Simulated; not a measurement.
**V_O in SrO (Fm-3m): charge-transition levels and formation energies**

Wanted: the transition levels of a vacancy in SrO (Fm-3m), from a cell of 64 host atoms with 1 O taken out.

Method: place-levels on r2SCAN runs: charge-transition levels and formation energies with image-charge correction and potential alignment at the atomic sites; PAW set soft_1.

### 1. The starting structure

The cell holds 63 atoms: 32 Sr and 31 O. Cell: a = 10.321 Å, b = 10.321 Å, c = 10.321 Å, α = 90.0°, β = 90.0°, γ = 90.0°. It derives from SrO (space group Fm-3m). Nearest the centre at fractional (0.500, 0.500, 0.500): Sr27 at 2.58 Å, Sr59 at 2.58 Å, Sr58 at 2.58 Å, Sr57 at 2.58 Å, Sr49 at 2.58 Å, Sr42 at 2.58 Å, O23 at 3.65 Å, O16 at 3.65 Å.

Coordinates:

```xyz
63
Lattice="10.3205 0.0000 0.0000 0.0000 10.3205 0.0000 0.0000 0.0000 10.3205" Properties=species:S:1:pos:R:3 pbc="T T T"
Sr    0.0000    0.0000    2.5801
Sr    0.0000    2.5801    0.0000
Sr    2.5801    0.0000    0.0000
Sr    2.5801    2.5801    2.5801
O     0.0000    0.0000    0.0000
O     0.0000    2.5801    2.5801
O     2.5801    0.0000    2.5801
O     2.5801    2.5801    0.0000
Sr    0.0000    0.0000    7.7404
Sr    0.0000    2.5801    5.1603
Sr    2.5801    0.0000    5.1603
Sr    2.5801    2.5801    7.7404
O     0.0000    0.0000    5.1603
O     0.0000    2.5801    7.7404
O     2.5801    0.0000    7.7404
O     2.5801    2.5801    5.1603
Sr    0.0000    5.1603    2.5801
Sr    0.0000    7.7404    0.0000
Sr    2.5801    5.1603    0.0000
Sr    2.5801    7.7404    2.5801
O     0.0000    5.1603    0.0000
O     0.0000    7.7404    2.5801
O     2.5801    5.1603    2.5801
O     2.5801    7.7404    0.0000
Sr    0.0000    5.1603    7.7404
Sr    0.0000    7.7404    5.1603
Sr    2.5801    5.1603    5.1603
Sr    2.5801    7.7404    7.7404
O     0.0000    5.1603    5.1603
O     0.0000    7.7404    7.7404
O     2.5801    5.1603    7.7404
O     2.5801    7.7404    5.1603
Sr    5.1603    0.0000    2.5801
Sr    5.1603    2.5801    0.0000
Sr    7.7404    0.0000    0.0000
Sr    7.7404    2.5801    2.5801
O     5.1603    0.0000    0.0000
O     5.1603    2.5801    2.5801
O     7.7404    0.0000    2.5801
O     7.7404    2.5801    0.0000
Sr    5.1603    0.0000    7.7404
Sr    5.1603    2.5801    5.1603
Sr    7.7404    0.0000    5.1603
Sr    7.7404    2.5801    7.7404
O     5.1603    0.0000    5.1603
O     5.1603    2.5801    7.7404
O     7.7404    0.0000    7.7404
O     7.7404    2.5801    5.1603
Sr    5.1603    5.1603    2.5801
Sr    5.1603    7.7404    0.0000
Sr    7.7404    5.1603    0.0000
Sr    7.7404    7.7404    2.5801
O     5.1603    5.1603    0.0000
O     5.1603    7.7404    2.5801
O     7.7404    5.1603    2.5801
O     7.7404    7.7404    0.0000
Sr    5.1603    5.1603    7.7404
Sr    5.1603    7.7404    5.1603
Sr    7.7404    5.1603    5.1603
Sr    7.7404    7.7404    7.7404
O     5.1603    7.7404    7.7404
O     7.7404    5.1603    7.7404
O     7.7404    7.7404    5.1603
```

Known beforehand: the electronic dielectric constant, 3.86, and the static one, 21.43, computed on the host (DFPT, PBEsol, on the r2SCAN cell), and a cell off the functional's own equilibrium shifts the ionic part.

The cell's shortest repeat is 10.3 Å.

### 2. Charge states

Levels follow from differences of total energies between charge states, each relaxed by itself.

Random displacements of about 0.05 Å break the site symmetry at the start, so that the relaxation can reach a distorted minimum if there is one. Forces are taken at one point at (¼, ¼, ¼). The cell holds 1 electron more than the neutral one, with a uniform background that keeps it neutral on the whole. The electron count is odd, so at least one spin is unpaired; this run locks the moment at 1 μB.

The sampling was tested on the host first: at the k-points planned (1x1x1 shifted 0.25 0.25 0.25) its energy lies 0.000 eV an atom from the dense-mesh value, under the bound of 0.02 eV set for this test; that bounds the host's error, not the defect's.

One state's input; the others differ in charge, spin, start and seed, and in occupations where the table says so.

Contents of qm1_M1.relax/input.yaml:

```yaml
crystal:
  lattice:
    - [5.16027195, 0.0, 0.0]
    - [0.0, 5.16027195, 0.0]
    - [0.0, 0.0, 5.16027195]
  atoms:
    - { symbol: Sr, position: [0.0, 0.0, 0.5] }
    - { symbol: Sr, position: [0.0, 0.5, 0.0] }
    - { symbol: Sr, position: [0.5, 0.0, 0.0] }
    - { symbol: Sr, position: [0.5, 0.5, 0.5] }
    - { symbol: O, position: [0.0, 0.0, 0.0] }
    - { symbol: O, position: [0.0, 0.5, 0.5] }
    - { symbol: O, position: [0.5, 0.0, 0.5] }
    - { symbol: O, position: [0.5, 0.5, 0.0] }
  supercell: [2, 2, 2]
  defects: [{ vacancy: 60 }]
total_charge: -1
basis:
  ecutwfc: 500
  xc_grid: 2
hamiltonian:
  xc: r2scan
  pseudopotentials: { kind: paw, paw: { folder: soft_1 } }
kpoints:
  mp_grid: { grid: [1, 1, 1], shift: [0.25, 0.25, 0.25] }
magnetization:
  spin_polarized: true
  initial_magnetization: 1
  spin_locking: { lock_magnetization: hard }
scf:
  occupations: { method: fixed }
  max_iter: 60
output:
  forces: true
  charged_corrections: { epsilon: 3.86, static_epsilon: 21.43 }
relax:
  f_tol: 0.02
  max_steps: 80
  random_displacement: { amplitude: 0.05, seed: 4724 }
checkpoint:
  write: "../qm1_M1.relax.run"
  compress: false
  write_wavefunctions: true
  write_every: 100000
```

Run with:

```
$ dft run input.yaml --threads 4 --pin off --max-ram 15073MiB --backend cpu --events-out ev --progress --plain --runs-dir out
```

Defect states can disperse in a cell of this size, so the energy is taken again at a 2×2×2 shifted mesh, on the relaxed structure.

The run of this state that the levels use, under r2SCAN:

Contents of qm1_M1.point/input.yaml:

```yaml
crystal:
  checkpoint: "../qm1_M1.relax.run"
  host: checkpoint
total_charge: -1
basis:
  ecutwfc: 500
  xc_grid: 2
hamiltonian:
  xc: r2scan
  pseudopotentials: { kind: paw, paw: { folder: soft_1 } }
kpoints:
  mp_grid: { grid: [2, 2, 2], shift: [0.5, 0.5, 0.5] }
magnetization:
  spin_polarized: true
  initial_magnetization: 1
  spin_locking: { lock_magnetization: hard }
scf:
  occupations: { method: fermi_dirac, width: 0.01 }
  max_iter: 60
output:
  forces: true
  eigenvalues: true
  charged_corrections:
    epsilon: 3.86
    static_epsilon: 21.43
    defect_position: [0.5, 0.5, 0.5]
  eigenstates: { localisation: true }
  populations: true
  efg: {}
checkpoint:
  read: "../qm1_M1.relax.run"
  write: "../qm1_M1.point.run"
  compress: false
  write_wavefunctions: false
  write_every: 100000
```

Relaxations under r2SCAN at one point at (¼, ¼, ¼); times on 4 threads of Arm Neoverse V2, shared host:

| charge | moment (μB) | occupations | outcome | steps | largest displacement against the far atoms (Å) | time |
| --- | --- | --- | --- | --- | --- | --- |
| −1 | 1 | fixed | converged | 5 | 0.07 | 5.2 min |
| 0 | 0 | fixed | converged | 5 | 0.07 | 2.2 min |
| +1 | 1 | fixed | converged | 4 | 0.12 | 4.3 min |
| +2 | 0 | fixed | converged | 5 | 0.20 | 2.2 min |

Single points under r2SCAN at a 2×2×2 shifted mesh; times on 4 threads of Arm Neoverse V2, shared host:

| charge | moment (μB) | occupations | outcome | time |
| --- | --- | --- | --- | --- |
| −1 | 1 | fermi-dirac | converged | 7.9 min |
| 0 | 0 | fermi-dirac | converged | 2.8 min |
| +1 | 1 | fermi-dirac | converged | 5.8 min |
| +2 | 0 | fermi-dirac | converged | 2.8 min |

Distances (Å) from the ideal centre to the nearest atoms after relaxation with r2SCAN:

| charge | moment (μB) | 1. | 2. | 3. | 4. | 5. | 6. |
| --- | --- | --- | --- | --- | --- | --- | --- |
| −1 | 1 | Sr 2.65 | Sr 2.65 | Sr 2.65 | Sr 2.65 | Sr 2.65 | Sr 2.65 |
| 0 | 0 | Sr 2.64 | Sr 2.65 | Sr 2.65 | Sr 2.65 | Sr 2.65 | Sr 2.66 |
| +1 | 1 | Sr 2.69 | Sr 2.70 | Sr 2.70 | Sr 2.70 | Sr 2.71 | Sr 2.71 |
| +2 | 0 | Sr 2.77 | Sr 2.77 | Sr 2.78 | Sr 2.78 | Sr 2.78 | Sr 2.78 |

### 3. Placing the levels, r2SCAN

A charged cell interacts with its images and the background, and its potential has another zero than the host's. place-levels removes the first by a point-charge model, screened by the static dielectric constant since the ions have relaxed around the charge, and the second by comparing potentials at atoms far from the defect.

The host is a run of the defect-free crystal in the same cutoffs, grids and k-points, so that basis and sampling errors cancel in part in the differences. The host is run in a cell of 8 atoms on a matching mesh. Its band edges are searched through the zone by a band path, so the gap is smaller than, or equal to, that on the mesh. Chemical potentials are energies per atom of O (O2 molecule), run with the same functional and cutoff.

Contents of levels.point.yaml:

```yaml
host:
  run: host.point.run
states: [qm1_M1.point.run, q0.point.run, qp1_M1.point.run, qp2.point.run]
geometry_from:
  qm1_M1.point.run: qm1_M1.relax.run
  q0.point.run: q0.relax.run
  qp1_M1.point.run: qp1_M1.relax.run
  qp2.point.run: qp2.relax.run
chemical_potentials:
  O:
    energy: -565.989614
    dataset: <sha256 of the dataset>
epsilon: 3.86
static_epsilon: 21.43
vertical:
  - { from: qm1_M1.point.run, to: qm1_M1.point_neutral.run }
  - { from: qp1_M1.point.run, to: qp1_M1.point_neutral.run }
  - { from: qp2.point.run, to: qp2.point_neutral.run }
```

Run with:

```
$ dft place-levels levels.point.yaml -- --threads 4 --pin off --max-ram 15073MiB
```

Numbers of over 12 decimals in the logs are rounded to 6 here.

Output:

```text
[... repeated set-up lines and file paths are left out, and long positions are rounded to six places ...]
(+2/+1) 1.567 eV above the valence edge, 2.232 eV under the conduction edge
(+1/0) 3.256 eV above the valence edge, 0.544 eV under the conduction edge
(0/-1) 3.816 eV above the valence edge (+4.307 eV without the band-filling correction), in the conduction band
formation energy of charge +2: +2.073 eV with the Fermi level at the valence edge
formation energy of charge +1: +3.640 eV with the Fermi level at the valence edge
formation energy of charge 0: +6.896 eV with the Fermi level at the valence edge
formation energy of charge -1: +10.712 eV with the Fermi level at the valence edge
vertical -1 to 0: no energy, since no alignment is typed
  the change from vertical[0].from (qm1_M1.point.run) to vertical[0].to (qm1_M1.point_neutral.run): by its potential at epsilon 3.86 it stands at 0.495 0.499 0.504, with an rms radius of about 7.8 Å (4.5 4.5 4.5 Å across the planes of the cell's vectors); [...]
vertical +1 to 0: no energy, since no alignment is typed
  the change from vertical[1].from (qp1_M1.point.run) to vertical[1].to (qp1_M1.point_neutral.run): by its potential at epsilon 3.86 it stands at 0.501 0.500 0.500, with an rms radius of about 0.3 Å (0.2 0.2 0.2 Å across the planes of the cell's vectors); [...]
vertical +2 to 0: no energy, since no alignment is typed
  the change from vertical[2].from (qp2.point.run) to vertical[2].to (qp2.point_neutral.run): by its potential at epsilon 3.86 it stands at 0.499 0.500 0.500, with an rms radius of about 1.1 Å (0.6 0.6 0.6 Å across the planes of the cell's vectors); [...]
  edges by r2scan, gap 3.799 eV; the host is sampled to repeats of 29.19 Å
  the defect's cells are sampled to repeats of 29.19 Å, like sampling
  charge +2: -131513.2858 eV with its correction of +0.273 eV, at epsilon 21.43, aligned at sites: -0.0482 eV, mean over 37 atomic sites at or beyond 5.16 Å from the defect at [0.5000, 0.5000, 0.5000], with +0.000000 for the charge's moments and without [...]
  charge +1: -131504.2031 eV with its correction of +0.033 eV, at epsilon 21.43, aligned at sites: -0.0597 eV, mean over 37 atomic sites at or beyond 5.16 Å from the defect at [0.5000, 0.5000, 0.5000], with +0.000000 for the charge's moments and without [...]
  charge 0: +0.000 eV for its dipole among its images, +0.000 omitted
  charge -1: -131481.6090 eV with its correction of +0.148 eV, at epsilon 21.43, aligned at sites: -0.0555 eV, mean over 37 atomic sites at or beyond 5.16 Å from the defect at [0.5000, 0.5000, 0.5000], with +0.000000 for the charge's moments and without [...]
  states[0] (qm1_M1.point.run): levels filled in part (TS 0.014 eV): its energy is of no whole electron's
  of states[2] (qp1_M1.point.run): stability_check_not_made
  of states[0] (qm1_M1.point.run): it parts from the run at its places by a charge that spreads by about 4.5 Å along one vector (1.8 Å or more is wide), by its potential at epsilon 3.86, taken for that of held ions (one typed too small widens it), where the [...]
  vertical[0].from (qm1_M1.point.run): levels filled in part (TS 0.014 eV): its energy is of no whole electron's
  of vertical[0].from (qm1_M1.point.run): stability_check_not_made; [...]
  of vertical[1].from (qp1_M1.point.run): stability_check_not_made
  vertical[2].to (qp2.point_neutral.run): levels filled in part (TS 0.009 eV): its energy is of no whole electron's
```

It took 0.42 s on 4 threads of Arm Neoverse V2, shared host.

Levels between the charges placed, in eV above the valence top:

|  | gap (eV) | (+2/+1) | (+1/0) | (0/−1) |
| --- | --- | --- | --- | --- |
| r2SCAN | 3.80 | 1.57 | 3.26 | 3.82 |

Corrections by state:

| charge | moment (μB) | image terms and alignment (eV) | band filling (eV) | ε used | over the lowest of its charge, as the program ranks them, band filling apart (eV) |
| --- | --- | --- | --- | --- | --- |
| +2 | 0.0 | 0.273 | - | 21.43 | 0.000 |
| +1 | 1.0 | 0.033 | - | 21.43 | 0.000 |
| 0 | 0.0 | 0.000 | - | - | 0.000 |
| −1 | 1.0 | 0.148 | -0.491 | 21.43 | 0.000 |

The charged structures listed were also run neutral, and place-levels reads from each pair, by the potential or the spins, how wide the charge is by which they differ; that can be the carrier of either run.

| charge | rms radius (Å) | spread where it is widest against the cell (Å) | wide from (Å) | reading |
| --- | --- | --- | --- | --- |
| +2 | 1.1 | 0.63 | 1.79 | narrow |
| +1 | 0.3 | 0.15 | 1.79 | narrow |
| −1 | 7.8 | 4.49 | 1.79 | wide |

The neutral runs of these pairs need not share the spin of the lowest neutral state, and very wide values only mean spread over the cell.

From the program's caveats on the states, each cut to its opening words:

- charge +1 (1 μB), −1 (1 μB): flagged: stability check not made
- charge −1 (1 μB): it parts from the run at its places by a charge that spreads by about 4.5 Å along one vector (1.8 Å or more is wide), by its potential at epsilon 3.86, taken [...]
- charge −1 (1 μB): a band-filling correction moves a carrier to the host's band edge, which changes its energy by -0.491 eV

The host's formation energy from the elements is -2.976 eV per atom; it sets how far the chemical potentials can move.

Limit set by the element alone; other compounds of these elements are not counted. Chemical potentials from the elements' reference states: O 0.00 eV, Sr -5.95 eV. Formation energies (O-rich), with the Fermi level at the valence top and at the conduction bottom (gap 3.80 eV):

| charge | at valence top (eV) | at conduction bottom (eV) | correction included (eV) |
| --- | --- | --- | --- |
| +2 | 2.07 | 9.67 | 0.27 |
| +1 | 3.64 | 7.44 | 0.03 |
| 0 | 6.90 | 6.90 | 0.00 |
| −1 | 10.71 | 6.91 | -0.34 |

(Fermi level (eV), lowest formation energy (eV)): (0.00, 2.07), (0.35, 2.76), (0.69, 3.45), (1.04, 4.14), (1.38, 4.83), (1.73, 5.37), (2.07, 5.71), (2.42, 6.06), (2.76, 6.40), (3.11, 6.75), (3.45, 6.90), (3.80, 6.90)

Limit set by the element alone; other compounds of these elements are not counted. Chemical potentials from the elements' reference states: Sr 0.00 eV, O -5.95 eV. Formation energy by charge state (Sr-rich; gap 3.80 eV):

| charge | at valence top (eV) | at conduction bottom (eV) | correction included (eV) |
| --- | --- | --- | --- |
| +2 | -3.88 | 3.72 | 0.27 |
| +1 | -2.31 | 1.49 | 0.03 |
| 0 | 0.94 | 0.94 | 0.00 |
| −1 | 4.76 | 0.96 | -0.34 |

| Fermi level (eV) | lowest formation energy (eV) |
| --- | --- |
| 0.00 | -3.88 |
| 0.35 | -3.19 |
| 0.69 | -2.50 |
| 1.04 | -1.81 |
| 1.38 | -1.12 |
| 1.73 | -0.59 |
| 2.07 | -0.24 |
| 2.42 | 0.11 |
| 2.76 | 0.45 |
| 3.11 | 0.80 |
| 3.45 | 0.94 |
| 3.80 | 0.94 |

### 4. Effect of the sampling

The relaxations' own energies give the levels at their sampling, for comparison.

Contents of levels.relax_mesh.yaml:

```yaml
host:
  run: host.relax.run
states: [qm1_M1.relax.run, q0.relax.run, qp1_M1.relax.run, qp2.relax.run]
chemical_potentials:
  O:
    energy: -565.989614
    dataset: <sha256 of the dataset>
```

Run with:

```
$ dft place-levels levels.relax_mesh.yaml -- --threads 4 --pin off --max-ram 15073MiB
```

Output:

```text
(+2/+1) 1.567 eV above the valence edge, 2.232 eV under the conduction edge
(+1/0) 3.255 eV above the valence edge, 0.544 eV under the conduction edge
[...]
formation energy of charge +2: +2.073 eV with the Fermi level at the valence edge
formation energy of charge +1: +3.640 eV with the Fermi level at the valence edge
formation energy of charge 0: +6.895 eV with the Fermi level at the valence edge
formation energy of charge -1: +10.734 eV with the Fermi level at the valence edge
  edges by r2scan, gap 3.799 eV; the host is sampled to repeats of 14.60 Å
[... the lines on each state left out ...]
```

Run time: 0.13 s. Hardware: 4 threads.

Levels between neighbouring charges, in eV above the valence top:

|  | gap (eV) | (+2/+1) | (+1/0) | (0/−1) |
| --- | --- | --- | --- | --- |
| one point at (¼, ¼, ¼) | 3.80 | 1.57 | 3.26 | 3.84 |
| a 2×2×2 shifted mesh | 3.80 | 1.57 | 3.26 | 3.82 |

Going from one point at (¼, ¼, ¼) to a 2×2×2 shifted mesh moves the levels that carry no band-filling term by up to 0.00 eV and formation energies against the elements by up to 0.02 eV; band-filling terms, which differ between samplings, are in these energies.

### 5. Results

```json
{
 "gap of the host": "3.80 eV (r2SCAN)",
 "level (plus 2/plus 1)": "1.57 eV above the valence top",
 "level (plus 1/0)": "3.26 eV above the valence top",
 "level (0/minus 1)": "3.82 eV above the valence top, past the conduction bottom (4.31 eV above the valence top without the band-filling term)",
 "lowest of the charges placed, just above the valence top (0.02 eV)": "+2",
 "lowest of the charges placed, just below the conduction bottom (0.02 eV)": "0",
 "lowest formation energy at mid-gap of the charges run, O-rich": "5.54 eV",
 "lowest formation energy at mid-gap of the charges run, Sr-rich": "-0.41 eV"
}
```

What this shows: Of the charges placed (−1, 0, +1 and +2), the lowest changes at 1.57 eV (+2/+1) and 3.26 eV (+1/0) above the valence top, in a gap of 3.80 eV. Charges above +2 were not placed, so these runs say nothing of levels that involve them. States placed: +2 at 0 μB; +1 at 1 μB; 0 at 0 μB; −1 at 1 μB. Other spin states or structures, where not listed, weren't placed. The program finds carriers beyond a band edge of the host and adds a band-filling term at charge −1 (-0.49 eV); steps to such a charge show no bound level, and a defect level inside a band would be read the same way. Going from one point at (¼, ¼, ¼) to a 2×2×2 shifted mesh moves the levels that carry no band-filling term by up to 0.00 eV and formation energies against the elements by up to 0.02 eV; band-filling terms, which differ between samplings, are in these energies. Keep in mind: r2SCAN makes the gap too small and tends to spread out bound carriers; where a gas molecule sets a chemical potential or the host's formation energy, its binding is uncorrected.

[Logs are printed without paths, hosts, clocks, repeated set-up lines and the standing remarks that a program may print on its own settings, such as how far it seeks lower states.]

[Hosts, paths, dates, database ids (printed as entryN), source tags and the programs' standing remarks are cut or masked in the printed files.]

[Where a table of states has a column of steps, it counts the stored structures, which are thinned; the runs took as many ionic steps or more.]

[A defect's name tells the site on which it was built; relaxed atoms can leave that site.]

[For some hosts the program warned that the k-mesh of the response run may be too coarse for force constants and the static dielectric constant; such warnings are not shown here.]
